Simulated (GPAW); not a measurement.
# ZrSe2 (P-3m1): one start, several treatments of the self-energy

Aim: compare treatments of exchange, screening and correlation for the gap of ZrSe2 (P-3m1).

Method: LDA and many-body steps on it, plane waves, in GPAW 26.7.0.

Report form: the programs' logs are mostly left out.

The database entry behind the starting cell differs from later determinations by our own check (c about 0.8 % long), so it need not match the best structure at ambient conditions.

## Step 1: The structure

It takes space group P-3m1 (No. 164, trigonal). Conventional cell: a = 3.798 Å, b = 3.798 Å, c = 6.192 Å, α = 90.00°, β = 90.00°, γ = 120.00°. Nearest to Zr lie 6 Se at 2.68 Å. Se has 3 Zr at 2.68 Å nearest. Farther neighbours and most contacts between anions are not listed.

Structure file:

```xyz
3
Lattice="3.7980 0.0000 0.0000 -1.8990 3.2892 0.0000 0.0000 0.0000 6.1920" Properties=species:S:1:pos:R:3 pbc="T T T"
Zr    0.0000    0.0000    0.0000
Se    0.0000    2.1928    1.5480
Se    1.8990    1.0964    4.6440
```

The cell and positions come from the Crystallography Open Database and are kept as given unless a step says otherwise.

## Step 2: Empty states on the mesh, 6×6×4 mesh, 185 bands

This step: GPAW 26.7.0; DFT, LDA, plane waves, PAW.

The sums over transitions need many empty states on a uniform mesh; this step solves for them.

run.py reads:

```python
import json
import numpy as np
from gpaw.mpi import world
from gpaw import GPAW

calc = GPAW('gs.gpw').fixed_density(kpts={'size': (6, 6, 4), 'gamma': True},
    parallel={'domain': 1, 'band': 1},
    txt='nscf.txt')
calc.diagonalize_full_hamiltonian(nbands=185)
calc.write('full.gpw', mode='all')
res = {}
kpts = calc.get_ibz_k_points()
res['kpts'] = kpts
res['eigenvalues'] = [calc.get_eigenvalues(kpt=k) for k in range(len(kpts))]
res['n_electrons'] = calc.get_number_of_electrons()

if world.rank == 0:
    with open('result.json', 'w') as f:
        json.dump(res, f, default=lambda x: x.tolist())
```

Run with:

```bash
> mpirun -n 4 gpaw python run.py
```

Elapsed: 28 s, on 4 MPI ranks of Arm Neoverse V2, shared host; peak memory 1.6 GiB.

This step gave:

| Property | Result |
| --- | --- |
| gap | 0.2860 eV |
| k of the valence top | 0, 0, 0 |
| k of the conduction bottom | 0.5, 0.5, 0.5 |
| least direct gap | 0.9678 eV |
| k points computed | 24 |
| lowest point of the top converged band, above the valence top | 87.7957 eV |

On this mesh the gap is 0.286 eV.

## Step 3: G0W0, Godby-Needs plasmon pole

Now the one-shot GW correction: screening in the RPA, then the self-energy of the levels asked for.

This step: G0W0 with a vertex from the rALDA kernel on LDA, plane waves, PAW.

run.py reads:

```python
import json
import numpy as np
from gpaw.mpi import world
from gpaw.response.g0w0 import G0W0

gw = G0W0('full.gpw',
    filename='gw',
    kpts=[0, 23],
    bands=(10, 14),
    ecut=100,
    nbands=175,
    integrate_gamma='WS',
    ppa=True,
    xc='rALDA',
    fxc_mode=None,
    fxc_modes=['GWP', 'GWS', 'GWG'],
    do_GW_too=True)
gw.calculate()
res = {mode: {k: v for k, v in r.items() if k != 'sigma_eskwn'}
       for mode, r in gw.all_results.items()}

if world.rank == 0:
    with open('result.json', 'w') as f:
        json.dump(res, f, default=lambda x: x.tolist())
```

Run with:

```bash
> mpirun -n 4 gpaw python run.py
```

Elapsed: 10 min, on 4 MPI ranks; peak memory 4.1 GiB; 41 min of CPU time.

This step gave:

```yaml
gap_with_the_vertex_in_the_polarisability: 1.043 eV
gap_with_the_vertex_in_the_self_energy: 1.213 eV
gap_with_the_vertex_in_both: 1.139 eV
g0w0_gap_on_the_points_computed: 1.126 eV
least_direct_g0w0_gap_on_the_computed_points: 2.025 eV
z_at_the_valence_top: 0.7823
z_at_the_conduction_bottom: 0.7831
starting_gap_on_the_mesh: 0.2860 eV
k_of_the_valence_top: 0, 0, 0
k_of_the_conduction_bottom: 0.5, 0.5, 0.5
```

The gap on the mesh goes from 0.29 eV to 1.13 eV, a correction of +0.84 eV.

## Step 4: G0W0 with rALDA vertex

Edit run.py of step 3 so:

```diff
@@ -9,4 +9,4 @@
     bands=(10, 14),
-    ecut=100,
-    nbands=175,
+    ecut=60,
+    nbands=81,
     integrate_gamma='WS',
@@ -14,5 +14,3 @@
     xc='rALDA',
-    fxc_mode=None,
-    fxc_modes=['GWP', 'GWS', 'GWG'],
-    do_GW_too=True)
+    fxc_mode='GWG')
 gw.calculate()
```

Run with:

```bash
> mpirun -n 4 gpaw python run.py
```

Wall time 2.3 min (4 MPI ranks); peak memory 2.3 GiB.

Numbers from this step:

```
quasiparticle gap on the points computed              : 1.068 eV
least direct quasiparticle gap on the computed points : 1.946 eV
Z at the valence top                                  : 0.7934
Z at the conduction bottom                            : 0.7920
starting gap on the mesh                              : 0.2860 eV
k of the valence top                                  : 0, 0, 0
k of the conduction bottom                            : 0.5, 0.5, 0.5
```

Against G0W0 in GPAW (6×6×4 mesh, 175 bands, screening to 100 eV, Godby-Needs plasmon pole), the gap moves by −0.058 eV.

## Step 5: Side by side

Times are wall times on 4 MPI ranks of Arm Neoverse V2, shared host, good to a factor of about two.

```tsv
run	mesh	bands	screening cutoff (eV)	DFT gap (eV)	gap on the mesh (eV)	direct (eV)	time
G0W0, Godby-Needs plasmon pole	6×6×4	175	100	0.286	1.126	2.025	10 min
G0W0 with rALDA vertex	6×6×4	81	60	0.286	1.068	1.946	2.3 min
```

## Step 6: Summary of results

```json
{
 "G0W0, Godby-Needs plasmon pole": "1.126 eV",
 "G0W0 with rALDA vertex": "1.068 eV",
 "known limits": "not at the basis limit; no spin-orbit coupling; coarse k mesh"
}
```

G0W0 with rALDA vertex: −0.058 eV against G0W0, Godby-Needs plasmon pole, at other bands or cutoff, so not like for like. With the rALDA kernel as a vertex the gap is 1.04 eV (in the polarisability), 1.21 eV (in the self-energy) and 1.14 eV (in both), against 1.13 eV without. Bands and cutoff are finite, so the gap is not at the basis limit. The miss can reach some tenths of an eV and take either sign; the mesh is an error of its own. These stock PAW sets were not made for GW; the filled d or f shell of Se lies in the frozen core, which bears on start and correction. In the G0W0 runs levels were corrected at 2 k points alone, so a gap called «on the mesh» is the least over those, and an edge elsewhere would be missed. The 6×6×4 mesh is coarse for this cell, which bears on the long-range parts of exchange and screening. The many-body steps are scalar-relativistic: spin-orbit coupling is not in them.

[Paths, hosts, dates, memory and timing lines, banners, echoed tables and standing remarks are left out of the program output.]

[Logs are printed without paths, hosts, clocks, repeated set-up lines and the standing remarks that a program may print on its own settings, such as how far it seeks lower states.]

[Runs of the session that timed out or met a known fault of the program may be left out.]

[Hosts, paths, dates, database ids (printed as entryN), source tags and the programs' standing remarks are cut or masked in the printed files.]
